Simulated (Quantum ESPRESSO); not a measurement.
# MgO (Periclase): functionals and potentials for phonons, part 4 of 5

Aim: how far do the phonons of MgO (Periclase) hang on the functional and the potentials?

Quantum ESPRESSO 7.5; DFT LDA, scalar-relativistic, plane waves, PseudoDojo norm-conserving pseudopotentials.

So far, mean static dielectric tensor (ions relaxed, fixed cell): step 6 (modes with the sum rule) 9.75; step 11 (PBEsol PseudoDojo norm-conserving, cell volume +3.9 %) 10.4.

The database entry behind the starting cell differs from later determinations by our own check (about 0.1 % long), so it need not match the best structure at ambient conditions.

**15. Linear response at Γ, PBE, PseudoDojo NC**

Level of this step: DFT PBE, scalar-relativistic, plane waves, PseudoDojo norm-conserving pseudopotentials (Quantum ESPRESSO).

It starts from a fresh copy of the ground state of step 14.

ph.in

```
phonons
&INPUTPH
  prefix = 'x'
  outdir = './tmp'
  fildyn = 'g.dyn'
  tr2_ph = 1.0d-18
  epsil  = .true.
/
0.000000000000 0.000000000000 0.000000000000
```

Run with:

```console
$ OMP_NUM_THREADS=1 mpirun -n 4 ph.x -nk 4 -in ph.in > ph.out
```

Output:

```text
[banners, grids, parts of the stress and lines that vanish by symmetry left out]
[banner, memory and clock lines left out]
Program PHONON v.7.5

[...]
Exchange-correlation= PBE
                           (   1   4   3   4   0   0   0)
[...]
kinetic-energy cut-off    =      84.0000  Ry
     charge density cut-off    =     336.0000  Ry
     convergence threshold     =      1.0E-18
[...]
Exchange-correlation= PBE
                           (   1   4   3   4   0   0   0)
[...]
q = (   0.0000000   0.0000000   0.0000000 )
     49 Sym.Ops. (with q -> -q+G )
     G cutoff =  274.8594  (  13539 G-vectors)     FFT grid: ( 36, 36, 36)
     number of k points=    72
[...]
Mode symmetry, O_h (m-3m)  point group:
[...]
Dielectric constant
[...]
End of electric fields calculation
          Dielectric constant in cartesian axis
          (       3.228411527      -0.000000000      -0.000000000 )
[...]
Ey  (       -0.00000        2.00140       -0.00000 )
      Ez  (        0.00000        0.00000        2.00140 )
           atom    2  O     Mean Z*:       -2.00084
      Ex  (       -2.00084       -0.00000        0.00000 )
      Ey  (       -0.00000       -2.00084       -0.00000 )
      Ez  (        0.00000       -0.00000       -2.00084 )
          Effective charges Sum: Mean:        0.00056
[...]
Effective charges (d Force / dE) in cartesian axis with asr applied:
           atom    1  Mg    Mean Z*:        2.00112
[...]
atom    2  O     Mean Z*:       -2.00112
[...]
q = (    0.000000000   0.000000000   0.000000000 )
[...]
freq (    1) =       1.758785 [THz] =      58.666742 [cm-1]
     freq (    2) =       1.758785 [THz] =      58.666742 [cm-1]
     freq (    3) =       1.758785 [THz] =      58.666742 [cm-1]
     freq (    4) =      11.083223 [THz] =     369.696539 [cm-1]
     freq (    5) =      11.083223 [THz] =     369.696539 [cm-1]
     freq (    6) =      11.083223 [THz] =     369.696539 [cm-1]
[...]
Mode symmetry, O_h (m-3m)  point group:
     freq (   1-   3) =         58.7  [cm-1]   --> T_1u G_15  G_4- I
     freq (   4-   6) =        369.7  [cm-1]   --> T_1u G_15  G_4- I
```

It took 2.2 min on 4 MPI ranks of Arm Neoverse V1, shared host.

Read from the output:

```yaml
miss_of_the_charge_sum_rule: 5.60e-4 e
largest_acoustic_frequency_at_the_zone_centre_before_the_sum_rule: 58.67 cm⁻¹
highest_optical_zone_centre_mode_no_lo_to_term: 369.7 cm⁻¹
lowest_optical_zone_centre_mode: 369.7 cm⁻¹
mean_high_frequency_dielectric_constant: 3.228
largest_born_charge_in_size_third_of_the_trace: 2.001 e
```

Born charge (rows field, columns displacement), before the sum rule (e), principal values of the symmetric part by kind of site:

| atom | atoms with these values | low | middle | high | mean |
| --- | --- | --- | --- | --- | --- |
| Mg1 | 1 | 2.00 | 2.00 | 2.00 | 2.00 |
| O2 | 1 | -2.00 | -2.00 | -2.00 | -2.00 |

In full for O2:

```
-2.00  0.00  0.00
 0.00 -2.00  0.00
 0.00  0.00 -2.00
```

The acoustic modes at Γ come out as far as 58.7 cm⁻¹ from zero, where they should vanish, a sizeable error of basis and grid; the Born charges miss their sum rule by 5.6e-4 e, which is good.

**16. Zone-centre analysis, PBE, PseudoDojo NC**

dynmat.in

```
&INPUT
  fildyn = 'g.dyn'
  asr    = 'simple'
  fileig = 'dynmat.eig'
  lperm  = .true.
/
```

Run with:

```console
$ dynmat.x -in dynmat.in > dynmat.out
```

Output:

```text
[banners, grids, parts of the stress and lines that vanish by symmetry left out]
[banner, memory and clock lines left out]
Program DYNMAT v.7.5

     Reading Dynamical Matrix from file g.dyn
     ...Force constants read
     ...epsilon and Z* read
     A direction for q was not specified:TO-LO splitting will be absent

     Polarizability (A^3 units)
     multiply by 0.573788 for Clausius-Mossotti correction
         3.410126   -0.000000   -0.000000
        -0.000000    3.410126   -0.000000
[...]
IR activities are in (D/A)^2/amu units

# mode   [cm-1]    [THz]      IR
    1     -0.00   -0.0000    0.0000
    2      0.00    0.0000    0.0000
    3      0.00    0.0000    0.0000
    4    366.39   10.9841    9.5758
    5    366.39   10.9841    9.5758
    6    366.39   10.9841    9.5758

Electronic dielectric permittivity tensor (relative, adimensional)
[...]
... with zone-center polar mode contributions
[...]
-0.000000   11.139855   -0.000000
         0.000000   -0.000000   11.139855
```

Wall time 0.46 s (1 thread).

Read from the output:

- highest optical zone-centre mode (no LO-TO term): 366.4 cm⁻¹
- lowest optical zone-centre mode: 366.4 cm⁻¹
- mean static dielectric constant: 11.14

Unit eigenvectors of the mass-weighted matrix after the sum rule; no LO-TO term. Modes at Γ, with each element's share of the kinetic energy:

| mode | frequency (cm⁻¹) | symmetry | Mg % | O % |
| --- | --- | --- | --- | --- |
| 1 | 0.0 | acoustic | 60 | 40 |
| 2 | 0.0 | acoustic | 60 | 40 |
| 3 | 0.0 | acoustic | 60 | 40 |
| 4 | 366.4 | T1u | 40 | 60 |
| 5 | 366.4 | T1u | 40 | 60 |
| 6 | 366.4 | T1u | 40 | 60 |

With PBE and PseudoDojo NC the highest optical mode lies at 366 cm⁻¹, -10.5 % from the first level, in a cell 6.8 % larger.

**17. Check by a frozen phonon, PBE, PseudoDojo NC**

The atoms are moved along one mode, by 0.015 Å at most in any Cartesian component, and the restoring forces give its frequency without the response code: a check of the response kernel of this functional.

frozen.in

```
&CONTROL
  calculation = 'scf'
  prefix      = 'x'
  outdir      = './tmp'
  pseudo_dir  = './pseudo'
  tprnfor     = .true.
/
&SYSTEM
  ibrav       = 0
  nat         = 2
  ntyp        = 2
  ecutwfc     = 84.0
  occupations = 'fixed'
  nbnd        = 10
/
&ELECTRONS
  conv_thr         = 1.0d-11
  mixing_beta      = 0.7
  electron_maxstep = 100
/
ATOMIC_SPECIES
 Mg     24.3050  Mg.upf
 O      15.9990  O.upf
CELL_PARAMETERS angstrom
    -2.126432644    0.000000000    2.126432644
     0.000000000    2.126432644    2.126432644
    -2.126432644    2.126432644    0.000000000
ATOMIC_POSITIONS crystal
 Mg     0.002321408  -0.002321408   0.002321408
 O      0.496472966   0.503527034   0.496472966
K_POINTS automatic
 12 12 12 0 0 0
```

Run with:

```console
$ OMP_NUM_THREADS=1 mpirun -n 4 pw.x -nk 4 -in frozen.in > frozen.out
```

Output:

```text
[banners, grids, parts of the stress and lines that vanish by symmetry left out]
[banner, memory and clock lines left out]
Program PWSCF v.7.5

[...]
kinetic-energy cutoff     =      84.0000  Ry
     charge density cutoff     =     336.0000  Ry
     scf convergence threshold =      1.0E-11
[...]
Exchange-correlation= PBE
                           (   1   4   3   4   0   0   0)
[...]
8 Sym. Ops. (no inversion) found
[...]
number of k points=   163
[...]
End of self-consistent calculation
[...]
highest occupied, lowest unoccupied level (ev):     7.7033   12.1927
!    total energy              =    -152.10249860 Ry
[...]
convergence has been achieved in  12 iterations
[...]
atom    1 type  1   force =     0.00472028   -0.00000000    0.00000000
     atom    2 type  2   force =    -0.00472028    0.00000000   -0.00000000
     Total force =     0.006675     Total SCF correction =     0.000000

     XML data file, charge density, pseudopotentials, collected wavefunctions
```

Elapsed: 15 s, on 4 MPI ranks; 59 s of CPU time.

Numbers from this step:

```
frequency from the forces      : 370.8 cm⁻¹
frequency from linear response : 366.4 cm⁻¹
```

The forces give 370.8 cm⁻¹ against 366.4 cm⁻¹ from linear response after the sum rule and 369.7 cm⁻¹ before it; forces and raw response share the error of the grid, so this doesn't settle which value is nearer the converged one.

**18. Relaxation, vdW-DF-cx, GBRV ultrasoft**

The potential files change with the level, under the same file names as before; they were made for another functional, which input_dft overrides.

This step: DFT vdW-DF-cx, scalar-relativistic, plane waves, GBRV ultrasoft pseudopotentials (Quantum ESPRESSO 7.5).

relax.in

```
&CONTROL
  calculation   = 'vc-relax'
  prefix        = 'x'
  outdir        = './tmp'
  pseudo_dir    = './pseudo'
  tprnfor       = .true.
  tstress       = .true.
  forc_conv_thr = 2.0d-05
  etot_conv_thr = 1.0d-07
  nstep         = 40
/
&SYSTEM
  ibrav       = 0
  nat         = 2
  ntyp        = 2
  ecutwfc     = 54
  ecutrho     = 324.0
  input_dft   = 'vdw-df-cx'
  occupations = 'fixed'
  nbnd        = 10
/
&ELECTRONS
  conv_thr         = 1.0d-11
  mixing_beta      = 0.7
  electron_maxstep = 100
/
&IONS
/
&CELL
  press_conv_thr = 0.2
/
ATOMIC_SPECIES
 Mg     24.3050  Mg.upf
 O      15.9990  O.upf
CELL_PARAMETERS angstrom
    -2.080162565    0.000000000    2.080162565
     0.000000000    2.080162565    2.080162565
    -2.080162565    2.080162565    0.000000000
ATOMIC_POSITIONS crystal
 Mg     0.000000000   0.000000000   0.000000000
 O      0.500000000   0.500000000   0.500000000
K_POINTS automatic
 10 10 10 0 0 0
```

Run with:

```console
$ OMP_NUM_THREADS=1 mpirun -n 4 pw.x -nk 4 -in relax.in > relax.out
```

Output:

```text
[banners, grids, parts of the stress and lines that vanish by symmetry left out]
[banner, memory and clock lines left out]
Program PWSCF v.7.5

[...]
Exchange-correlation= VDW-DF-CX
                           (   1   4  27   0   1   0   0)
[...]
kinetic-energy cutoff     =      54.0000  Ry
     charge density cutoff     =     324.0000  Ry
     scf convergence threshold =      1.0E-11
[...]
energy convergence thresh.=      1.0E-07
     force convergence thresh. =      2.0E-05
     press convergence thresh. =      2.0E-01
     Exchange-correlation= VDW-DF-CX
                           (   1   4  27   0   1   0   0)
[...]
48 Sym. Ops., with inversion, found
[...]
number of k points=    47
[...]
End of self-consistent calculation
[...]
highest occupied, lowest unoccupied level (ev):     8.2213   13.4193
[...]
kinetic-energy cutoff     =      54.0000  Ry
     charge density cutoff     =     324.0000  Ry
     scf convergence threshold =      1.0E-13
[...]
press convergence thresh. =      2.0E-01
     Exchange-correlation= VDW-DF-CX
                           (   1   4  27   0   1   0   0)
[...]
48 Sym. Ops., with inversion, found
[...]
number of k points=    47
[...]
End of self-consistent calculation
[...]
highest occupied, lowest unoccupied level (ev):     7.6113   12.3217
!    total energy              =    -157.71635011 Ry
[...]
convergence has been achieved in  11 iterations
[...]
atom    1 type  1   force =    -0.00000000   -0.00000000   -0.00000000
     atom    2 type  2   force =     0.00000000    0.00000000    0.00000000
     Total force =     0.000000     Total SCF correction =     0.000000
[...]
total   stress  (Ry/bohr**3)                   (kbar)     P=        0.47
[...]
XML data file, charge density, pseudopotentials, collected wavefunctions
```

Elapsed: 30 s, on 4 MPI ranks.

The steps of the relaxation:

| step | energy less that of the first step (eV) | largest force (eV/Å) | pressure (GPa) | volume (Å³) |
| --- | --- | --- | --- | --- |
| 1 | 0.0000 | 0.0000 | 8.57 | 18.00 |
| 2 | -0.0233 | 0.0000 | 1.05 | 18.80 |
| 3 | -0.0237 | 0.0000 | 0.08 | 18.92 |
| 4 | -0.0237 | 0.0000 | 0.00 | 18.93 |
| 5 | -0.0237 | 0.0000 | 0.00 | 18.93 |
| 6 | -0.0251 | 0.0000 | 0.05 | 18.93 |

| conventional cell, symmetrised | before | after | change |
| --- | --- | --- | --- |
| a (Å) | 4.160 | 4.230 | +1.7 % |
| b (Å) | 4.160 | 4.230 | +1.7 % |
| c (Å) | 4.160 | 4.230 | +1.7 % |
| volume (Å³/atom) | 9.00 | 9.46 | +5.1 % |

The relaxed structure:

```xyz
2
Lattice="-2.1152 0.0000 2.1152 0.0000 2.1152 2.1152 -2.1152 2.1152 0.0000" Properties=species:S:1:pos:R:3 pbc="T T T"
Mg    0.0000    0.0000    0.0000
O    -2.1152    2.1152    2.1152
```

This step gave:

- volume per atom: 9.463 Å³
- pressure: 0.04700 GPa
- gap on the k-mesh: 4.710 eV

The volume changes by +5.1 % from the cell with which this run began.

**19. Self-consistent run for the response, vdW-DF-cx, GBRV ultrasoft**

scf.in

```
&CONTROL
  calculation = 'scf'
  prefix      = 'x'
  outdir      = './tmp'
  pseudo_dir  = './pseudo'
  tprnfor     = .true.
  tstress     = .true.
/
&SYSTEM
  ibrav       = 0
  nat         = 2
  ntyp        = 2
  ecutwfc     = 45.0
  ecutrho     = 270.0
  input_dft   = 'vdw-df-cx'
  occupations = 'fixed'
  nbnd        = 10
/
&ELECTRONS
  conv_thr         = 1.0d-12
  mixing_beta      = 0.7
  electron_maxstep = 100
/
ATOMIC_SPECIES
 Mg     24.3050  Mg.upf
 O      15.9990  O.upf
CELL_PARAMETERS angstrom
    -2.115184016    0.000000000    2.115184016
     0.000000000    2.115184016    2.115184016
    -2.115184016    2.115184016    0.000000000
ATOMIC_POSITIONS crystal
 Mg     0.000000000   0.000000000   0.000000000
 O      0.500000000   0.500000000   0.500000000
K_POINTS automatic
 12 12 12 0 0 0
```

Run with:

```console
$ OMP_NUM_THREADS=1 mpirun -n 4 pw.x -nk 4 -in scf.in > scf.out
```

Output:

```text
[banners, grids, parts of the stress and lines that vanish by symmetry left out]
[banner, memory and clock lines left out]
Program PWSCF v.7.5

[...]
Exchange-correlation= VDW-DF-CX
                           (   1   4  27   0   1   0   0)
[...]
kinetic-energy cutoff     =      45.0000  Ry
     charge density cutoff     =     270.0000  Ry
     scf convergence threshold =      1.0E-12
[...]
Exchange-correlation= VDW-DF-CX
                           (   1   4  27   0   1   0   0)
[...]
48 Sym. Ops., with inversion, found
[...]
number of k points=    72
[...]
End of self-consistent calculation
[...]
highest occupied, lowest unoccupied level (ev):     7.6124   12.3225
!    total energy              =    -157.71567730 Ry
[...]
convergence has been achieved in  10 iterations
[...]
atom    1 type  1   force =     0.00000000    0.00000000   -0.00000000
     atom    2 type  2   force =    -0.00000000   -0.00000000    0.00000000
     Total force =     0.000000     Total SCF correction =     0.000000
[...]
total   stress  (Ry/bohr**3)                   (kbar)     P=        0.37
[...]
XML data file, charge density, pseudopotentials, collected wavefunctions
```

It took 18 s on 4 MPI ranks.

This step gave:

```yaml
pressure: 0.037 GPa
```

**20. Linear response at Γ, vdW-DF-cx, GBRV ultrasoft**

It starts from a fresh copy of the ground state of step 19.

ph.in is that of step 15.

Run with:

```console
$ OMP_NUM_THREADS=1 mpirun -n 4 ph.x -nk 4 -in ph.in > ph.out
```

Output:

```text
[banners, grids, parts of the stress and lines that vanish by symmetry left out]
[banner, memory and clock lines left out]
Program PHONON v.7.5

[...]
Exchange-correlation= VDW-DF-CX
                           (   1   4  27   0   1   0   0)
[...]
kinetic-energy cut-off    =      45.0000  Ry
     charge density cut-off    =     270.0000  Ry
     convergence threshold     =      1.0E-18
[...]
Exchange-correlation= VDW-DF-CX
                           (   1   4  27   0   1   0   0)
[...]
q = (   0.0000000   0.0000000   0.0000000 )
     49 Sym.Ops. (with q -> -q+G )
     G cutoff =  218.5386  (   9577 G-vectors)     FFT grid: ( 30, 30, 30)
     G cutoff =  145.6924  (   5161 G-vectors)  smooth grid: ( 25, 25, 25)
     number of k points=    72
[...]
Mode symmetry, O_h (m-3m)  point group:
[...]
Dielectric constant
[...]
End of electric fields calculation
          Dielectric constant in cartesian axis
[...]
Ey  (        0.00000        1.98884       -0.00000 )
      Ez  (        0.00000       -0.00000        1.98884 )
           atom    2  O     Mean Z*:       -1.99031
      Ex  (       -1.99031        0.00000        0.00000 )
      Ey  (        0.00000       -1.99031       -0.00000 )
      Ez  (        0.00000       -0.00000       -1.99031 )
          Effective charges Sum: Mean:       -0.00147
[...]
Effective charges (d Force / dE) in cartesian axis with asr applied:
           atom    1  Mg    Mean Z*:        1.98957
[...]
atom    2  O     Mean Z*:       -1.98957
[...]
q = (    0.000000000   0.000000000   0.000000000 )
[...]
freq (    1) =       1.269881 [THz] =      42.358675 [cm-1]
     freq (    2) =       1.269881 [THz] =      42.358675 [cm-1]
     freq (    3) =       1.269881 [THz] =      42.358675 [cm-1]
     freq (    4) =      11.642468 [THz] =     388.350917 [cm-1]
     freq (    5) =      11.642468 [THz] =     388.350917 [cm-1]
     freq (    6) =      11.642468 [THz] =     388.350917 [cm-1]
[...]
Mode symmetry, O_h (m-3m)  point group:
     freq (   1-   3) =         42.4  [cm-1]   --> T_1u G_15  G_4- I
     freq (   4-   6) =        388.4  [cm-1]   --> T_1u G_15  G_4- I
```

Elapsed: 71 s, on 4 MPI ranks.

This step gave:

```yaml
miss_of_the_charge_sum_rule: 0.001470 e
largest_acoustic_frequency_at_the_zone_centre_before_the_sum_rule: 42.36 cm⁻¹
highest_optical_zone_centre_mode_no_lo_to_term: 388.4 cm⁻¹
lowest_optical_zone_centre_mode: 388.4 cm⁻¹
mean_high_frequency_dielectric_constant: 3.206
largest_born_charge_in_size_third_of_the_trace: 1.990 e
```

Born charge (rows field, columns displacement), before the sum rule (e), principal values of the symmetric part by kind of site:

| atom | atoms with these values | low | middle | high | mean |
| --- | --- | --- | --- | --- | --- |
| Mg1 | 1 | 1.99 | 1.99 | 1.99 | 1.99 |
| O2 | 1 | -1.99 | -1.99 | -1.99 | -1.99 |

In full for Mg1:

```
1.99 0.00 0.00
0.00 1.99 0.00
0.00 0.00 1.99
```

The acoustic modes at Γ come out as far as 42.4 cm⁻¹ from zero, where they should vanish, a sizeable error of basis and grid or of the response kernel of this functional; the Born charges miss their sum rule by 0.0015 e, which is good.

**21. Zone-centre analysis, vdW-DF-cx, GBRV ultrasoft**

dynmat.in is that of step 16.

Run with:

```console
$ dynmat.x -in dynmat.in > dynmat.out
```

Output:

```text
[banners, grids, parts of the stress and lines that vanish by symmetry left out]
[banner, memory and clock lines left out]
Program DYNMAT v.7.5

     Reading Dynamical Matrix from file g.dyn
     ...Force constants read
     ...epsilon and Z* read
     A direction for q was not specified:TO-LO splitting will be absent

     Polarizability (A^3 units)
     multiply by 0.576285 for Clausius-Mossotti correction
         3.322168   -0.000000    0.000000
        -0.000000    3.322168   -0.000000
[...]
IR activities are in (D/A)^2/amu units

# mode   [cm-1]    [THz]      IR
    1     -0.00   -0.0000    0.0000
    2     -0.00   -0.0000    0.0000
    3     -0.00   -0.0000    0.0000
    4    386.65   11.5914    9.4656
    5    386.65   11.5914    9.4656
    6    386.65   11.5914    9.4656

Electronic dielectric permittivity tensor (relative, adimensional)
[...]
... with zone-center polar mode contributions
[...]
0.000000   10.340727    0.000000
         0.000000    0.000000   10.340727
```

It took 0.46 s on 1 thread.

Numbers from this step:

```yaml
highest_optical_zone_centre_mode_no_lo_to_term: 386.6 cm⁻¹
lowest_optical_zone_centre_mode: 386.6 cm⁻¹
mean_static_dielectric_constant: 10.34
```

[end of part 4 of 5]

[Host names and launcher messages were left out of these logs when they were recorded.]

[Logs are printed without paths, hosts, clocks, repeated set-up lines and the standing remarks that a program may print on its own settings, such as how far it seeks lower states.]

[Hosts, paths, dates, database ids (printed as entryN), source tags and the programs' standing remarks are cut or masked in the printed files.]
